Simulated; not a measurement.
# A low-energy model for KAgF3 (Cmmm): bands, U and J

Wanted: the parameters of a Hubbard-Kanamori model for KAgF3 (Cmmm).

Method: non-magnetic LDA, then constrained RPA, plane waves, PAW.

## 1. Set-up

Symmetry: Cmmm, No. 65, orthorhombic system. Conventional cell: a = 6.186 Å, b = 6.270 Å, c = 4.150 Å, α = 90.00°, β = 90.00°, γ = 90.00°. K has 12 F at 3.03 to 3.13 Å nearest. Nearest to Ag lie 6 F at 2.08 to 2.20 Å. F has 2 Ag at 2.20 Å and 4 K at 3.03 Å nearest. F has 2 Ag at 2.08 Å and 4 K at 3.09 to 3.13 Å nearest. Farther neighbours and most contacts between anions are not listed.

Coordinates:

```cif
data_structure
_symmetry_space_group_name_H-M 'Cmmm'
_symmetry_Int_Tables_number 65
_cell_length_a 6.1860
_cell_length_b 6.2700
_cell_length_c 4.1500
_cell_angle_alpha 90.000
_cell_angle_beta 90.000
_cell_angle_gamma 90.000
_cell_volume 160.96
loop_
_atom_site_label
_atom_site_type_symbol
_atom_site_symmetry_multiplicity
_atom_site_Wyckoff_symbol
_atom_site_fract_x
_atom_site_fract_y
_atom_site_fract_z
_atom_site_occupancy
K1 K 2 d 0.00000 0.00000 0.50000 1
Ag1 Ag 2 b 0.50000 0.00000 0.00000 1
F1 F 4 e 0.25000 0.25000 0.00000 1
F2 F 2 c 0.50000 0.00000 0.50000 1
```

The cell and positions come from the Crystallography Open Database and are kept as given unless a step says otherwise. The default PAW set here is soft_2. Its files were made with PBE.

## 2. LDA bands and orbital weights

This step: DFT, LDA, plane waves, PAW.

Contents of input.yaml:

```yaml
crystal:
  lattice:
    - [0.0, 0.02969848, -4.40386103]
    - [0.0, -4.40386103, 0.02969848]
    - [-4.15, 0.0, 0.0]
  atoms:
    - { symbol: K, position: [0.0, 0.0, 0.5] }
    - { symbol: Ag, position: [0.5, 0.5, 0.0] }
    - { symbol: F, position: [0.5, 0.0, 0.0] }
    - { symbol: F, position: [0.0, 0.5, 0.0] }
    - { symbol: F, position: [0.5, 0.5, 0.5] }
kpoints:
  mp_grid: { grid: [8, 8, 8] }
  band_path:
    path:
      - [[0.0, 0.0, 0.0], [-0.5, 0.5, 0.0], [-0.49334631, 0.50665369, 0.0]]
      - [[0.49334631, 0.49334631, 0.0], [0.0, 0.0, 0.0], [0.0, 0.0, 0.5], [0.49334631, 0.49334631, 0.5]]
      - [[-0.49334631, 0.50665369, 0.5], [-0.5, 0.5, 0.5], [-0.5, 0.5, 0.0]]
      - [[0.0, 0.0, 0.0], [0.0, 0.5, 0.0], [0.0, 0.5, 0.5], [0.0, 0.0, 0.5], [-0.5, 0.5, 0.5]]
    npoints: 10
hamiltonian:
  xc: lda
scf:
  occupations: { method: gaussian, width: 0.08 }
  n_extra_bands: 19
  max_iter: 150
output:
  eigenvalues: true
  forces: true
  stress: true
  fatbands: true
  write_density: true
  write_potential: true
  elf: true
  volumetric_format: npy
```

Started as:

```bash
dft run input.yaml --threads 4 --pin off --max-ram 9216MiB --backend cpu --events-out ev --progress --plain --runs-dir out
```

Numbers of over 12 decimals in the logs are rounded to 6 here.

Output:

```text
scf.n_extra_bands = 19 over 25 filled bands (N_el = 49.0): the run solves 44 bands
Engine: dft, aarch64-unknown-linux-gnu
Pseudopotentials: kind: paw
Pseudopotential: K, paw, valence charge 9, recommended cutoff 420 eV (normal), K.paw
Pseudopotential: Ag, paw, valence charge 19, recommended cutoff 420 eV (normal), Ag.paw
Pseudopotential: F, paw, valence charge 7, recommended cutoff 420 eV (normal), F.paw
Functional definition: SPW92
  exchange = slater_x
  correlation = pw_c
Crystal: 5 atoms, lattice volume = 80.481 Å³
Basis set: ecut = 420 eV, 1585 PW (Γ)
Bands: 44, of which v1, the nominal top of the filled ones, is band 25 counted from 1 (24 counted from 0)
Symmetry: 8 space group operations
Space group: Cmmm (ITA 65), of the structure as read, at distance tolerance 4.3e-5 Å
k-points: 105 of 512
Non-local potential: K, projectors of the file, l = 0: 3, l = 1: 2, l = 2: 2
Non-local potential: Ag, projectors of the file, l = 0: 3, l = 1: 2, l = 2: 2, l = 3: 1
Non-local potential: F, projectors of the file, l = 0: 2, l = 1: 2, l = 2: 1
PAW form: soft (Blöchl's): semilocal exchange-correlation on the pseudo side does not see the compensation charge
PAW frozen core: K, regenerated for the run's functional, and the local potential with it (the file was generated under x = pbe(κ = 0.804, μ = 0.219515), c = pbe(β = 0.066725))
PAW frozen core: Ag, regenerated for the run's functional, and the local potential with it (the file was generated under x = pbe(κ = 0.804, μ = 0.219515), c = pbe(β = 0.066725))
PAW frozen core: F, regenerated for the run's functional, and the local potential with it (the file was generated under x = pbe(κ = 0.804, μ = 0.219515), c = pbe(β = 0.066725))
PAW one-centre angular grid: K, 110 points (default); XC on 64 Gauss nodes
PAW one-centre angular grid: Ag, 590 points (default); XC on 64 Gauss nodes
PAW one-centre angular grid: F, 110 points (default); XC on 64 Gauss nodes
Initial density: superposition of atomic densities (neutral atoms: chi_scale 0, normalization atom), corrected by the library's trained network
Initial wavefunctions: pseudopotential atomic-orbital guess
Functional: x = slater, c = lda
SCF iter   1: F=—  HF=-11336.434687 eV  |F-HF|=—  |Δ(HF+E_count)|=         —  Δρ=1.85e-2  dr2=1.95e-1  ethr=1.77e-3  ⟨swp⟩=5.7  Hψ=20674  notcnv=0  defer=736
preconditioner: auto → LDOS  [insulator: Δε(μ)=0.128 eV  Ē_g=21.020 eV  σ=0.080 eV  W_gap=0.53  n_scr=18 (ndim 8)  ℏωp=26.5 eV  f_vac=0.142  D(μ)=1.83/eV (n_scr^D=8)  ε∞_Penn≈2.6  β→1.0]
SCF iter   2: F=—  HF=-11336.468476 eV  |F-HF|=—  |Δ(HF+E_count)|=   3.38e-2  Δρ=2.47e-2  dr2=2.82e-1  ethr=3.97e-4  ⟨swp⟩=2.0  Hψ=8671  notcnv=0  defer=1306
SCF iter   3: F=—  HF=-11336.375886 eV  |F-HF|=—  |Δ(HF+E_count)|=   9.26e-2  Δρ=4.16e-3  dr2=7.15e-3  ethr=3.97e-4  ⟨swp⟩=2.1  Hψ=5994  notcnv=0  defer=1306
SCF iter   4: F=—  HF=-11336.373413 eV  |F-HF|=—  |Δ(HF+E_count)|=   2.47e-3  Δρ=6.23e-4  dr2=2.56e-4  ethr=1.46e-5  ⟨swp⟩=2.0  Hψ=5365  notcnv=0  defer=1306
SCF iter   5: F=—  HF=-11336.373363 eV  |F-HF|=—  |Δ(HF+E_count)|=   5.04e-5  Δρ=3.39e-4  dr2=8.30e-5  ethr=5.21e-7  ⟨swp⟩=2.0  Hψ=4049  notcnv=0  defer=1306
SCF iter   6: F=—  HF=-11336.373354 eV  |F-HF|=—  |Δ(HF+E_count)|=   9.07e-6  Δρ=6.62e-5  dr2=3.17e-6  ethr=1.69e-7  ⟨swp⟩=2.4  Hψ=5742  notcnv=0  defer=1302
SCF iter   7: F=—  HF=-11336.373353 eV  |F-HF|=—  |Δ(HF+E_count)|=   6.38e-7  Δρ=3.82e-5  dr2=9.58e-7  ethr=6.46e-9  ⟨swp⟩=2.1  Hψ=4520  notcnv=0  defer=1302
SCF iter   8: F=-11336.373353 eV  HF=-11336.373353 eV  |F-HF|=4.87e-8  |Δ(HF+E_count)|=   2.33e-7  Δρ=9.54e-6  dr2=6.05e-8  ethr=2.04e-10  ⟨swp⟩=14.3  Hψ=35566  notcnv=0
SCF 1 converged in 8 iterations: F = -11336.373353 eV  dr2 = 6.05e-8
  greatest PAW one-centre occupation: 1.002 electrons in one spin orbital (limit 2), on the Ag atom at site 1 (counted from 0), in its partial waves of l = 0
NSCF: frozen V_eff on 114 k-points
SCF converged after 8 iterations
Free energy (F): -11336.373353 eV
Harris-Foulkes:  -11336.373353 eV  (|F-HF|=4.87e-8)
Internal energy: -11336.367763 eV  (E = F + TS)
E sigma→0 (E₀):  -11336.370558 eV
Entropy (-TS):   -0.005590 eV (-1.118 meV/atom)
Fermi energy:    4.984045 eV
--- Per-component energies (eV) ---
  E_band       = -611.857372
  E_kinetic    = 1389.928351
  E_local      = -5840.784660  (includes V_loc(G=0)·N_el)
  E_nonlocal   = 331.499294
  E_hartree    = 2423.504915
  E_xc         = -547.681655
  E_vxc        = -697.157234  (∫ρ·V_xc dr)
  E_paw        = -5074.139018  (= ΣΔE_a)
  E_vpaw       = -642.356952  (= ΣTr[D̂ρ^β])
  E_aug_tail   = 0.006203  (compensation charges beyond the density's cutoff)
  E_ewald      = -4020.023255
  E_core_change = 1.322063  (= ΣΔE_core)
  E_smearing   = -0.005590  (= −TS)
  E_closure    = -0.000000  (closes the sum)
  Σ components = -11336.373353   (vs F -11336.373353, Δ=0.00e0)
--- Forces (eV/Å), atoms counted from 1 ---
  atom   1  K      0.00000000     0.00000000     0.00000000
  atom   2  Ag     0.00000000    -0.00000000    -0.00000000
  atom   3  F      0.00000000    -0.00000000     0.00000000
  atom   4  F      0.00000000     0.00000000     0.00000000
  atom   5  F      0.00000000     0.00000000     0.00000000
  max |Σ_I F_I| component: 3.47e-29 eV/Å
--- Stress (GPa, compression-positive) ---
       -1.087806       0.000000       0.000000
        0.000000      -5.356324       0.172219
        0.000000       0.172219      -5.356324
  P = ⅓ Tr σ = -3.9335 GPa (-39.335 kbar)
--- Band table (eV; the first three rows and the last of 105) ---
  k-point 0: bands = [... 21 lower, 2.0643, 2.0874, 2.5560, 2.5819, 7.6725, 11.9820, 12.1729, 13.5823, ... 15 higher]
  k-point 1: bands = [... 21 lower, 2.3970, 2.4029, 2.5571, 3.0799, 7.9587, 12.1131, 12.2908, 13.5846, ... 15 higher]
  k-point 2: bands = [... 21 lower, 2.5593, 2.8667, 2.8726, 3.7632, 8.7432, 12.2412, 12.5853, 13.7744, ... 15 higher]
  k-point 104: bands = [... 21 lower, 3.5346, 3.5411, 5.5303, 5.9795, 11.8387, 11.8983, 11.9127, 13.9493, ... 15 higher]
```

Run time: 16 s. Hardware: 4 threads of Arm Neoverse N1, shared host; peak memory 0.6 GiB; 61 s of CPU time.

The column dr2 measures how far the density is from self-consistency, as an energy; F and HF (Harris–Foulkes) agree once it is small.

Numbers from this step:

- pressure: -3.933 GPa

The electronic bands at the labelled points (eV, zero at the Fermi level):

```csv
point,band 21,band 22,band 23,band 24,band 25,band 26,band 27,band 28
Γ,-2.95,-2.92,-2.90,-2.43,-2.40,2.69,7.00,7.19
halfway,-2.22,-2.18,-2.00,-1.80,-0.68,4.28,7.35,7.70
Y,-1.86,-1.85,-1.60,-1.57,0.55,6.44,7.68,7.77
halfway,-1.86,-1.85,-1.60,-1.57,0.55,6.44,7.68,7.77
C0,-1.86,-1.85,-1.60,-1.57,0.54,6.44,7.66,7.77
jump to Σ0,-1.86,-1.85,-1.60,-1.57,0.54,6.44,7.66,7.77
halfway,-2.24,-2.18,-2.01,-1.79,-0.71,4.27,7.30,7.67
Γ,-2.95,-2.92,-2.90,-2.43,-2.40,2.69,7.00,7.19
halfway,-2.89,-2.42,-2.12,-2.11,-1.22,3.76,7.26,7.60
Z,-2.88,-2.42,-1.65,-1.65,-0.62,5.79,6.10,8.05
halfway,-1.96,-1.60,-1.56,-0.75,0.35,6.31,6.92,8.04
A0,-1.55,-1.45,-1.44,0.55,0.99,6.85,6.92,6.93
jump to E0,-1.55,-1.45,-1.44,0.55,0.99,6.85,6.92,6.93
halfway,-1.55,-1.45,-1.44,0.55,1.00,6.85,6.91,6.93
T,-1.55,-1.45,-1.44,0.55,1.00,6.85,6.91,6.93
halfway,-1.70,-1.69,-1.57,-0.06,0.55,6.63,7.29,7.33
Y,-1.86,-1.85,-1.60,-1.57,0.55,6.44,7.68,7.77
jump to Γ,-2.95,-2.92,-2.90,-2.43,-2.40,2.69,7.00,7.19
halfway,-2.98,-2.41,-2.19,-2.15,-1.30,3.59,7.08,7.40
S,-2.97,-2.41,-1.84,-1.80,-0.74,5.34,5.85,7.73
halfway,-2.12,-1.82,-1.81,-1.73,0.12,5.85,6.48,8.19
R,-1.82,-1.69,-1.66,-1.48,0.88,6.73,7.91,7.95
halfway,-2.17,-1.83,-1.65,-1.59,0.14,6.11,6.63,8.37
Z,-2.88,-2.42,-1.65,-1.65,-0.62,5.79,6.10,8.05
halfway,-1.96,-1.59,-1.57,-0.71,0.36,6.33,6.92,7.92
T,-1.55,-1.45,-1.44,0.55,1.00,6.85,6.91,6.93
```

Of the projections kept (Ag 4d, F 2p), the largest for each band there; the rest of the weight can lie on other orbitals:

```csv
point,band 21,band 22,band 23,band 24,band 25,band 26,band 27,band 28
Γ,F 2p 1.00,F 2p 0.99,Ag 4d 1.00,Ag 4d 0.96,Ag 4d 0.95,-,-,-
Y,Ag 4d 0.52,Ag 4d 0.52,Ag 4d 0.65,Ag 4d 0.75,Ag 4d 0.53,F 2p 0.16,F 2p 0.04,F 2p 0.01
C0,Ag 4d 0.52,Ag 4d 0.52,Ag 4d 0.65,Ag 4d 0.75,Ag 4d 0.53,F 2p 0.16,F 2p 0.04,F 2p 0.01
Σ0,Ag 4d 0.52,Ag 4d 0.52,Ag 4d 0.65,Ag 4d 0.75,Ag 4d 0.53,F 2p 0.16,F 2p 0.04,F 2p 0.01
Γ,F 2p 1.00,F 2p 0.99,Ag 4d 1.00,Ag 4d 0.96,Ag 4d 0.95,-,-,-
Z,Ag 4d 1.00,Ag 4d 0.96,Ag 4d 0.58,Ag 4d 0.58,Ag 4d 0.62,F 2p 0.15,F 2p 0.10,F 2p 0.01
```

Electrostatic potential energy in the ac plane of the conventional cell at fractional y = 0.000, with atoms of K and Ag and F within 0.2 Å of it. With pseudopotentials it is smooth inside the atoms' cores, unlike the true potential.

Ten even steps from '_' (-41 eV) to '@' (10 eV), each cell a mean:
```
@@@@@@@@@@%%++::__..==##@@@@@@@@@@
@@@@@@@@@@@@##==----**%%@@@@@@@@@@
%%%%@@@@@@@@@@%%####%%@@@@@@@@@@%%
--++%%@@@@@@@@%%**##@@@@@@@@%%**==
__::**@@@@@@@@==__..##@@@@@@%%--__
__..++%%@@@@%%::____**@@@@@@##--__
..--##@@@@@@@@**::--%%@@@@@@%%++..
++##%%@@@@@@@@@@%%%%@@@@@@@@@@%%**
%%@@@@@@@@@@%%**++**##@@@@@@@@@@@@
@@@@@@@@@@@@**--::::++%%@@@@@@@@@@
@@@@@@@@@@%%++..____--##@@@@@@@@@@
```
Columns run along a (6.2 Å; values clipped at the 3rd and 97th percentile), rows up along c (4.2 Å), edges of the conventional cell, whose origin can differ from the input's. Atoms in or near the plane, at fractional coordinates: K at (0.00, 0.50), Ag at (0.50, 0.00), F at (0.50, 0.50).

ELF in the ac plane of the conventional cell at fractional y = 0.000, with atoms of K and Ag and F within 0.2 Å of it. It is the smooth field of the valence electrons, not physical close to the nuclei.

Ten even steps from '0' (0.00) to '9' (0.86), each cell a mean:
```
00000146875200000
10000124553100001
75100011221000036
99610035664100489
89930279788401799
79940389689501798
99820158887300699
98400013432100279
42000012322100013
00000135664200000
00000147985200000
```
Columns run along a (6.2 Å), rows up along c (4.2 Å), edges of the conventional cell, whose origin can differ from the input's. Atoms in or near the plane, at fractional coordinates: K at (0.00, 0.50), Ag at (0.50, 0.00), F at (0.50, 0.50).

(Continued in part 2 of 2.)

[Paths, hosts, dates, memory and timing lines, banners, echoed tables and standing remarks are left out of the program output.]

[Logs are printed without paths, hosts, clocks, repeated set-up lines and the standing remarks that a program may print on its own settings, such as how far it seeks lower states.]

[Runs of the session that timed out or met a known fault of the program may be left out.]

[Hosts, paths, dates, database ids (printed as entryN), source tags and the programs' standing remarks are cut or masked in the printed files.]
